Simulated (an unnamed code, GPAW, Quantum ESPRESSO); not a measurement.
# Angle-resolved view of monolayer VO2F, part 4 of 10

Aim: the bands that angle-resolved photoemission would see on monolayer VO2F, and the vacuum level.

unnamed code, Quantum ESPRESSO 7.5 and GPAW 26.7.0; DFT, PBEsol+U, plane-wave PAW, default files, scalar-relativistic (the session's first sound run).

So far, gap on the k-mesh (eV): step 3 (relaxation) 2.64.

### 4. Bands by layer (continued)

Simulated valence spectra by photon energy, shown to 13 eV, since a deeper line would dwarf them at some energies; the 100 % can be that line's tail at the edge; this run's widths, added to any smearing of the DOS itself: Gaussian 0.15 eV, Lorentzian 0.05 eV plus 0.03 an eV of depth. Intensity against binding energy, zero at the valence-band maximum; values in % of the maximum within 13 eV:

```csv
binding energy (eV),21.2 eV,60 eV,1486.7 eV,2984.3 eV,8047.8 eV
-1,0.444,0.365,0.447,0.523,0.654
0,13.3,8.63,7.59,7.37,6.49
1,40.2,30.8,26.3,24.6,19.6
2,30.9,24.0,23.8,24.6,25.2
3,55.9,53.1,48.5,45.5,37.4
4,97.2,96.2,96.4,96.3,96.8
5,2.20,2.12,2.32,2.47,2.76
6,0.648,0.633,0.906,1.12,1.51
7,0.321,0.323,0.666,0.927,1.43
8,0.194,0.207,0.636,0.962,1.59
9,0.131,0.154,0.701,1.12,1.91
10,0.0942,0.131,0.852,1.40,2.44
11,0.0713,0.126,1.13,1.88,3.33
12,-,0.143,1.64,2.76,4.92
```

Maxima picked by a test of local sharpness, so broad peaks and shoulders can be missing; peaks within 0.45 eV of a curve's cut are left out. Valence peaks, by row:

```csv
photon energy (eV),binding energy (eV),height (% of the maximum within 13 eV),main shell,its share (%)
21.2,3.972,100,F 2p,41.91
21.2,3.122,60.02,F 2p,43.17
21.2,2.672,49.96,O 2p,51.14
21.2,1.272,67.61,O 2p,71.3
21.2,0.2218,28.37,O 2p,91.27
60,21.32,7.701,F 2s,88.84
60,15.72,9.875,O 2s,72
60,3.922,100,F 2p,52.05
60,3.122,57.95,F 2p,53.43
60,2.672,44.63,F 2p,48.12
60,1.272,52.59,O 2p,55.23
60,0.2218,18.3,O 2p,83.21
1487,21.32,185.1,F 2s,98.59
1487,15.72,154.9,O 2s,96.79
1487,3.922,100,F 2p,44.53
1487,3.122,52.84,F 2p,50.14
1487,2.672,41.8,F 2p,43.97
1487,1.272,45.16,O 2p,47.94
1487,0.2218,15.91,O 2p,73.77
2984,21.32,321.3,F 2s,98.55
2984,15.72,262.4,O 2s,97.23
2984,3.922,100,F 2p,41.02
2984,3.122,49.46,F 2p,49.34
2984,2.672,40.54,F 2p,41.75
2984,1.322,42.43,O 2p,45.48
2984,0.2218,15.33,O 2p,68.6
8048,21.32,587.2,F 2s,98.13
8048,16.22,361.6,O 2s,94.92
8048,15.72,465.5,O 2s,96.78
8048,3.972,100,F 2s,29.54
8048,3.122,40.37,F 2p,42.68
8048,2.672,35.86,F 2p,33.33
8048,1.922,25.51,O 2s,45.16
8048,1.472,37.58,O 2p,33.48
8048,0.2718,13.26,O 2p,53.44
```

From the valence-band maximum. Planar mean, electrostatic potential against z:

```csv
z (Å),"planar mean, electrostatic potential (eV)"
0.0,8.19
0.5,7.82
1.0,7.55
1.5,7.55
2.0,7.55
2.5,7.55
3.0,7.55
3.5,7.55
4.0,7.55
4.5,7.55
5.0,7.54
5.5,7.53
6.0,7.47
6.5,7.07
7.0,4.01
7.5,-2.94
8.0,-8.29
8.5,-6.47
9.0,1.60
9.5,3.80
10.0,3.21
10.5,7.11
11.0,8.69
11.5,8.83
12.0,8.85
12.5,8.85
13.0,8.85
13.5,8.85
14.0,8.85
14.5,8.85
15.0,8.85
15.5,8.85
16.0,8.85
16.5,8.84
17.0,8.53
```

The intensity has structure finer than the step of the table below, so its rows give means over 1 eV, whole bins alone (the curve runs from -23.2 to 1.40 eV). Peaks (eV: height): F K -3.7: 100.0; F K, E along x -2.7: 112; F K, E along y -3.2: 108, -1.3: 62.1; F K, E along z -3.9: 162; O K -1.4: 99.8.

Shapes are the site's partial DOS without matrix elements, which overweights lines from ligand s bands. Intensity against emission energy less the core level's binding energy, zero at the valence-band maximum; means over each step; 7 of 9 lines; values in % of the unpolarised maximum:

```csv
emission energy less the core level's binding energy (eV),F K,"F K, E along x","F K, E along y","F K, E along z",O K,"O K, E along x","O K, E along y"
-22,0.148,0.0367,0.0491,0.358,0.0537,0.0414,0.0571
-21,0.212,0.0423,0.0613,0.532,0.0690,0.0499,0.0747
-20,0.0853,0.0430,0.0476,0.165,0.0523,0.0475,0.0553
-19,0.0610,0.0476,0.0492,0.0861,0.0582,0.0537,0.0622
-18,0.0635,0.0542,0.0561,0.0802,0.0900,0.0704,0.0991
-17,0.0799,0.0641,0.0710,0.105,0.270,0.154,0.307
-16,0.106,0.0767,0.122,0.119,0.413,0.242,0.632
-15,0.105,0.0853,0.118,0.111,0.208,0.143,0.354
-14,0.109,0.100,0.104,0.121,0.116,0.113,0.136
-13,0.130,0.121,0.121,0.146,0.121,0.128,0.126
-12,0.160,0.150,0.148,0.183,0.142,0.157,0.143
-11,0.205,0.191,0.188,0.236,0.177,0.199,0.175
-10,0.272,0.251,0.247,0.319,0.229,0.262,0.224
-9,0.380,0.346,0.339,0.456,0.312,0.366,0.303
-8,0.573,0.508,0.499,0.710,0.455,0.550,0.441
-7,0.972,0.831,0.817,1.27,0.743,0.939,0.715
-6,2.12,1.67,1.66,3.04,1.55,2.12,1.48
-5,12.7,7.82,7.74,22.5,10.0,16.7,9.24
-4,80.2,52.3,56.2,132,58.0,91.2,53.4
-3,79.6,101,90.7,46.8,65.7,63.9,70.5
-2,42.0,67.4,43.4,15.1,76.5,57.7,68.9
-1,25.3,16.9,47.3,11.6,84.8,62.4,76.5
0,4.65,4.16,7.83,1.97,34.2,28.4,52.1
```

Window up to 8.0 eV. Shell moments, by row:

```csv
element,shell,occupied states an atom,centre of occupied part (eV),rms width of occupied part (eV),centre up to the window's top (eV),rms width up to the window's top (eV)
F,2s,1.898,-20.85,2.747,-20.22,4.836
F,2p,5.395,-3.058,1.219,-2.4,2.405
O,2s,1.782,-15.52,2.72,-14.33,5.518
O,2p,4.637,-2.205,1.446,-0.7953,3.106
V,4s,0.3439,-13.71,6.533,-4.19,11.4
V,4p*,0.2977,-7.519,7.2,1.718,7.738
V,3d,3.218,-4.558,4.344,1.395,4.95
```

The spectra weight each projected shell by its atomic cross section (Dirac–Hartree–Slater) and angular factor, for unpolarised light with the analyser at 45° from the beam. Broadening, on top of any smearing of the DOS itself: a Gaussian of 0.15 eV and a Lorentzian of 0.05 eV plus 0.03 times the binding energy (full widths), Fermi edge at 20 K. Each atom is damped by exp[−depth/(λ cos θ)], θ = 0° from the normal, λ from the universal curve. Curves are cut 10 eV under the photon energy, above any shell that the free atom's threshold puts out of reach, or at the lower edge of the window: 11.2 eV at 21.2 eV, 23.2 eV at 60 eV, 23.2 eV at 1486.7 eV, 23.2 eV at 2984.3 eV and 23.2 eV at 8047.8 eV. A star in tables and legends marks shells that hold the states left over by the projection (0.4 % of the filled ones), a stand-in for orbitals that the files don't project on. Dipole terms alone, which is rough above 3 keV; no background, satellites or final-state effects.

Share of each shell in the spectrum's area (%), by photon energy:

```csv
shell,21.2 eV,60 eV,1486.7 eV,2984.3 eV,8047.8 eV
F 2s,0.0,3.8,34.1,39.2,43.3
F 2p,30.7,37.5,10.8,6.6,2.8
O 2s,0.0,5.3,38.9,44.0,47.3
O 2p,54.8,33.1,8.5,5.0,2.1
V 4s,0.0,0.1,1.0,1.8,3.4
V 3d,14.4,20.3,6.4,3.2,1.0
```

Cross sections used, in Mb an electron:

```csv
shell,21.2 eV,60 eV,1486.7 eV,2984.3 eV,8047.8 eV
F 2s,-,0.35,0.0014,2.2e-4,1.2e-5
F 2p,2.0,1.1,1.3e-4,1.0e-5,2.1e-7
O 2s,-,0.41,9.4e-4,1.4e-4,7.3e-6
O 2p,2.7,0.89,6.3e-5,4.7e-6,9.4e-8
V 4s,0.075,0.045,2.5e-4,5.8e-5,5.5e-6
V 3d,2.0,1.3,1.4e-4,8.9e-6,1.3e-7
```

Regions along c: top from 10.4 to 13.9 Å, middle from 8.1 to 9.3 Å, bottom from 3.5 to 7.0 Å.

States with weight above 0.08 nearest the zero at X of the zone, within the window kept, -4.3 to 4.9 eV (levels that the program groups as degenerate share a row):

```csv
E (eV),"weight, total","weight, top","weight, middle","weight, bottom",spin
-1.52,1.00,0.00,0.56,0.02,down
-1.52,1.00,0.00,0.56,0.02,up
-1.40,1.00,0.01,0.25,0.12,down
-1.40,1.00,0.01,0.25,0.12,up
-1.35,1.00,0.02,0.43,0.01,down
-1.35,1.00,0.02,0.43,0.01,up
-1.01,1.00,0.00,0.18,0.11,down
-1.01,1.00,0.00,0.18,0.11,up
2.64,1.00,0.00,0.55,0.04,down
2.64,1.00,0.00,0.55,0.04,up
```

States with weight above 0.08 nearest the zero at Γ of the zone, within the window kept, -4.3 to 4.9 eV (levels that the program groups as degenerate share a row):

```csv
E (eV),"weight, total","weight, top","weight, middle","weight, bottom",spin
-2.35,1.00,0.03,0.10,0.00,down
-2.35,1.00,0.03,0.10,0.00,up
-2.34,1.00,0.00,0.40,0.04,down
-2.34,1.00,0.00,0.40,0.04,up
-1.64,1.00,0.02,0.48,0.02,down
-1.64,1.00,0.02,0.48,0.02,up
-1.20,1.00,0.00,0.65,0.01,down
-1.20,1.00,0.00,0.65,0.01,up
-0.98,1.00,0.01,0.30,0.06,down
-0.98,1.00,0.01,0.30,0.06,up
```

States with weight above 0.08 nearest the zero at Y of the zone, within the window kept, -4.3 to 4.9 eV (levels that the program groups as degenerate share a row):

```csv
E (eV),"weight, total","weight, top","weight, middle","weight, bottom",spin
-2.72,1.00,0.02,0.26,0.14,down
-2.72,1.00,0.02,0.26,0.14,up
-2.46,1.00,0.03,0.17,0.00,down
-2.46,1.00,0.03,0.17,0.00,up
-1.45,1.00,0.03,0.29,0.03,down
-1.45,1.00,0.03,0.29,0.03,up
-1.19,1.00,0.01,0.54,0.01,down
-1.19,1.00,0.01,0.54,0.01,up
-0.36,1.00,0.01,0.23,0.04,down
-0.36,1.00,0.01,0.23,0.04,up
```

States with weight above 0.08 nearest the zero at S of the zone, within the window kept, -4.3 to 4.9 eV (levels that the program groups as degenerate share a row):

```csv
E (eV),"weight, total","weight, top","weight, middle","weight, bottom",spin
-2.74,1.00,0.01,0.31,0.01,down
-2.74,1.00,0.01,0.31,0.01,up
-1.23,1.00,0.00,0.15,0.19,down
-1.23,1.00,0.00,0.15,0.19,up
-0.99,1.00,0.02,0.33,0.01,down
-0.99,1.00,0.02,0.33,0.01,up
-0.11,1.00,0.00,0.32,0.04,down
-0.11,1.00,0.00,0.32,0.04,up
2.94,1.00,0.01,0.54,0.04,down
2.94,1.00,0.01,0.54,0.04,up
```

The largest force component on a free atom is 0.033 eV/Å, a little over the usual target of 0.03 eV/Å. The starting moments died away, so the state found is non-magnetic.

### 5. With LDA

This step: DFT, LDA+U, plane-wave PAW, default files, scalar-relativistic (unnamed code).

The run is repeated with LDA on the same cell, to see how much the levels hang on the functional.

Contents of input.yaml:

```yaml
crystal:
  lattice:
    - [3.1284761709, 0.0, 0.0]
    - [0.0, 4.1319995265, 0.0]
    - [0.0, 0.0, 17.453189806]
  atoms:
    - { symbol: F, position: [0.5, 0.6342053725, 0.5688416885] }
    - { symbol: O, position: [0.5, 0.1557850219, 0.4725691866] }
    - { symbol: V, position: [0.5, 0.5406862824, 0.472814769], spin: 2.0 }
    - { symbol: O, position: [0.0, 0.6425427812, 0.4299652369] }
magnetization:
  spin_polarized: true
kpoints:
  mp_grid: { grid: [8, 6, 1] }
scf:
  occupations: { method: fermi_dirac, width: 0.02 }
  n_extra_bands: 8
hamiltonian:
  xc: lda
  pseudopotentials: { kind: paw }
  hubbard: [{ species: V, l: d, u_eff: 3.25 }]
output:
  forces: true
  write_potential: true
  volumetric_format: []
  eigenstates:
    kpoints:
      - [0.5, 0.0, 0.0]
      - [0.46428571, 0.0, 0.0]
      - [0.42857143, 0.0, 0.0]
      - [0.39285714, 0.0, 0.0]
      - [0.35714286, 0.0, 0.0]
      - [0.32142857, 0.0, 0.0]
      # [... 40 more points ...]
      - [0.5, 0.1, 0.0]
      - [0.5, 0.05, 0.0]
    e_range: [-8.0, 6.0]
    unfold:
      supercell_matrix: [[1, 0, 0], [0, 1, 0], [0, 0, 1]]
      layers:
        axis: 3
        edges: [0.20078, 0.401317, 0.465026, 0.533781, 0.597489, 0.798026]
efield:
  axis: 3
  dipole_correction: true
```

The run is started by

```console
> dft run input.yaml --threads 4 --pin off --max-ram 12288MiB --backend cpu --events-out ev --progress --plain --runs-dir out
```

Numbers of over 12 decimals in the logs are rounded to 6 here.

Output:

```text
[...]
Crystal: 4 atoms, lattice volume = 225.615 Å³
Basis set: ecut = 420 eV, 4409 PW (Γ)
Bands: 24, of which v1, the nominal top of the filled ones, is band 16 counted from 1 (15 counted from 0)
Symmetry: 2 space group operations
k-points: 20 of 48 (time reversal used)
[...]
Starting moments: Σ|m| = 2 μB on 1 of 4 sites
[...]
SCF iter   1: F=—  HF=-4766.950369 eV  |F-HF|=—  |Δ(HF+E_count)|=         —  Δρ=7.80e-2 (↑7.80e-2 ↓4.72e-2)  dr2=2.67e1  dr2_m=2.66e0  M=0.000 μB ∫|m|=0.594 μB  β_m=0.30  ethr=3.10e-3  p=-0.000 e·Å  D=-3.22e-7 V/Å  ΔV_dip=0.00 eV  dr2_dipole=2.80e-3  V_vac-E_F(+/−)=9.24/9.24 eV  ⟨swp⟩=6.3  Hψ=4704  notcnv=0
[...]
SCF iter  21: F=-4762.522348 eV  HF=-4762.522348 eV  |F-HF|=2.92e-10  |Δ(HF+E_count)|=  8.37e-11  Δρ=2.73e-7 (↑2.73e-7 ↓1.47e-7)  dr2=3.33e-10  dr2_m=2.84e-11  M=0.000 μB ∫|m|=0.000 μB  ethr=2.45e-12  p=-0.093 e·Å  D=-7.44e-2 V/Å  ΔV_dip=1.30 eV  dr2_dipole=9.93e-12  V_vac-E_F(+/−)=7.84/6.54 eV  ⟨swp⟩=4.9  Hψ=4184  notcnv=0
SCF 1 converged in 21 iterations: F = -4762.522348 eV  dr2 = 3.33e-10
[...]
SCF converged after 21 iterations
Magnetization: 0.0000 μB (16.0000 up, 16.0000 down)
Absolute magnetization: 0.0000 μB (∫|ρ↑−ρ↓|, with the PAW one-centre terms)
[...]
Per-site moments (μB) at R_I (Å): [(-5.703426322160631e-7, 0.709478), (-2.1713344335537395e-7, 0.656047), (-5.410091686802097e-7, 0.656047), (8.6530450723342e-7, 0.735971)]
Free energy (F): -4762.522348 eV
[...]
Internal energy: -4762.522348 eV  (E = F + TS)
E sigma→0 (E₀):  -4762.522348 eV
Fermi energy:    -4.550514 eV
Dipole field:    D = -0.074395 V/Å  (p = -0.092758 e·Å, saw-weighted, corrected)
Work function:   Φ+ = 7.8428 eV   Φ− = 6.5443 eV
[...]
--- Forces (eV/Å), atoms counted from 1 ---
  atom   1  F      0.00000000    -0.07530014    -0.46235084
  atom   2  O      0.00000000     0.26158969     0.00716143
  atom   3  V      0.00000000    -0.04930457     0.09796313
  atom   4  O      0.00000000    -0.13697923     0.35704960
  max |Σ_I F_I| component: 1.77e-4 eV/Å
--- Band table (eV; the first three rows and the last of 40) ---
  k-point 0 ↑: bands = [... 12 lower, -8.2055, -7.4922, -7.0547, -6.8300, -2.8520, -2.3422, -0.7089, -0.3941, ... 4 higher]
  k-point 1 ↑: bands = [... 12 lower, -8.2390, -7.3553, -7.0527, -6.6105, -2.7398, -2.2863, -0.6609, -0.1853, ... 4 higher]
  k-point 2 ↑: bands = [... 12 lower, -8.2939, -7.2937, -7.0491, -6.3134, -2.5122, -2.1722, -0.6210, -0.0958, ... 4 higher]
  k-point 19 ↓: bands = [... 12 lower, -8.5982, -7.0738, -6.8441, -5.9648, -2.9703, -2.8719, -1.7595, -1.3831, ... 4 higher]
Occupation matrices written to <dir>
```

Wall time 23 s (4 threads of Arm Neoverse V1, shared host); peak memory 0.71 GiB; 90 s of CPU time.

This step gave:

* free energy: -4762.5223 eV
* Fermi energy: -4.551 eV
* gap on the k-mesh: 2.579 eV
* ionisation potential, upper face: 9.139 eV
* upper vacuum level less the lowest empty level (Kohn–Sham affinity): 6.561 eV
* ionisation potential, lower face: 7.841 eV

A(k,E), total, spin up over k along the path and E. Zero: valence-band maximum.

Values in eV⁻¹, 12 rows by 16 columns, each cell a mean:
```
2.52 1.79 1.56 0.34 0.23 0.22 0.23 0.28 0.31 0.59 1.73 1.78 1.78 1.83 1.90 2.46
0.76 1.84 1.82 1.67 1.53 1.68 1.81 1.79 1.79 1.85 1.92 1.74 1.07 0.83 0.58 0.50
1.50 0.75 0.25 0.34 0.46 0.32 0.15 0.10 0.09 0.10 0.14 0.48 1.13 1.38 1.57 1.67
0.09 0.07 0.05 0.05 0.06 0.05 0.05 0.05 0.05 0.05 0.06 0.07 0.08 0.08 0.08 0.09
0.07 0.06 0.06 0.06 0.06 0.06 0.07 0.08 0.10 0.17 0.24 0.19 0.16 0.11 0.08 0.07
0.23 0.19 0.25 0.32 0.27 0.51 0.99 1.04 1.03 0.97 0.94 1.02 1.10 1.09 0.82 0.27
3.60 3.17 2.52 2.56 2.61 2.44 2.00 1.92 1.85 1.29 1.28 1.80 1.87 1.92 2.28 3.52
0.57 1.36 2.39 2.26 2.25 1.95 1.51 1.46 1.53 1.87 1.74 0.84 0.53 0.86 1.10 0.57
2.61 2.55 2.12 2.13 2.16 2.31 1.96 1.25 1.19 1.71 1.99 1.93 2.20 2.33 2.34 2.47
2.21 1.95 1.93 1.93 1.92 1.97 2.72 3.44 3.47 3.13 3.01 3.43 3.40 2.97 2.64 2.41
0.10 0.11 0.11 0.11 0.10 0.11 0.13 0.18 0.20 0.19 0.18 0.15 0.15 0.13 0.11 0.10
0.04 0.04 0.04 0.04 0.04 0.04 0.04 0.04 0.05 0.05 0.05 0.04 0.04 0.04 0.04 0.04
```
Columns: k along the path (Å⁻¹) from 0 to 3.53; rows upwards: E (eV) from -6.40 to 4.78.

Peaks of A(k,E) at the labelled points: for each region the eleven nearest the zero at most, each over 6 % of that point's highest, and the highest may be left out; weight and spread sum the levels within three half widths or 0.3 eV, so near peaks share levels. Peaks of the spectral function, the first 40 of 131 rows:

```csv
point,weight on,E (eV),A (1/eV),weight near the peak,rms spread of levels (eV)
X,total,-3.94,8.343,6,0.119
X,total,-3.7,13.47,6,0.119
X,total,-2.94,10.88,4,0.046
X,total,-1.38,14.16,6,0.075
X,total,-1.02,7.637,2,0
X,total,2.58,7.143,4,0.142
X,total,2.86,7.181,4,0.142
X,total,4.24,12.16,4,0.027
X,total,4.72,6.931,2,0
X,top,-3.94,0.615,0.349,0.128
X,top,-3.7,0.632,0.349,0.128
X,top,-2.9,0.203,0.061,0.022
X,top,-1.36,0.149,0.053,0.051
X,top,2.86,0.05,0.023,0.138
X,top,4.22,0.13,0.041,0.014
X,top,4.72,0.049,0.014,0
X,middle,-3.94,1.616,1.104,0.121
X,middle,-3.7,2.476,1.104,0.121
X,middle,-2.98,3.989,1.374,0.04
X,middle,-1.5,5.05,2.472,0.081
X,middle,-1.38,5.178,2.472,0.081
X,middle,-1.02,1.599,0.345,0
X,middle,2.58,3.87,2.111,0.142
X,middle,2.86,3.683,2.111,0.142
X,middle,4.24,6.533,2.151,0.027
X,middle,4.72,3.865,1.119,0
X,bottom,-3.94,0.219,0.132,0.128
X,bottom,-3.7,0.259,0.132,0.128
X,bottom,-2.98,0.136,0.043,0.037
X,bottom,-1.4,0.858,0.284,0.044
X,bottom,-1.02,0.776,0.226,0
X,bottom,2.58,0.258,0.096,0.11
X,bottom,4.24,0.38,0.126,0.027
X,bottom,4.72,0.096,0.025,0
Γ,total,-4,8.753,4,0.075
Γ,total,-3.9,8.803,4,0.075
Γ,total,-3.24,7.897,4,0.114
Γ,total,-3.02,7.885,4,0.114
Γ,total,-2.36,13.2,4,0.002
Γ,total,-1.64,7.16,2,0
```

From the valence-band maximum. Table of planar mean, electrostatic potential by z:

```csv
z (Å),"planar mean, electrostatic potential (eV)"
0,8.48
1,7.84
2,7.84
3,7.84
4,7.84
5,7.84
6,7.76
7,4.27
8,-8.13
9,1.87
10,3.45
11,8.98
12,9.14
13,9.14
14,9.14
15,9.14
16,9.14
17,8.82
```

Levels are drawn here with a half width of 0.1 eV, so heights of A(k,E) don't compare between steps with other widths.

The two runs compared:

```csv
quantity,this run,base run,difference
"ionisation potential, upper face (eV)",9.1393,8.8479,0.291
upper vacuum level less the lowest empty level (Kohn–Sham affinity) (eV),6.5606,6.2061,0.354
gap on the k-mesh (eV),2.5787,2.6418,-0.0631
```

One result that differs is the upper vacuum level less the lowest empty level (Kohn–Sham affinity), 6.56 eV against 6.21 eV.

[end of part 4 of 10]

[Logs are printed without paths, hosts, clocks, repeated set-up lines and the standing remarks that a program may print on its own settings, such as how far it seeks lower states.]

[Hosts, paths, dates, database ids (printed as entryN), source tags and the programs' standing remarks are cut or masked in the printed files.]

[Maps of the electrostatic potential energy from the unnamed code leave out the sawtooth potential of an applied field or a dipole correction, so their vacuum need not be flat; work functions include it.]
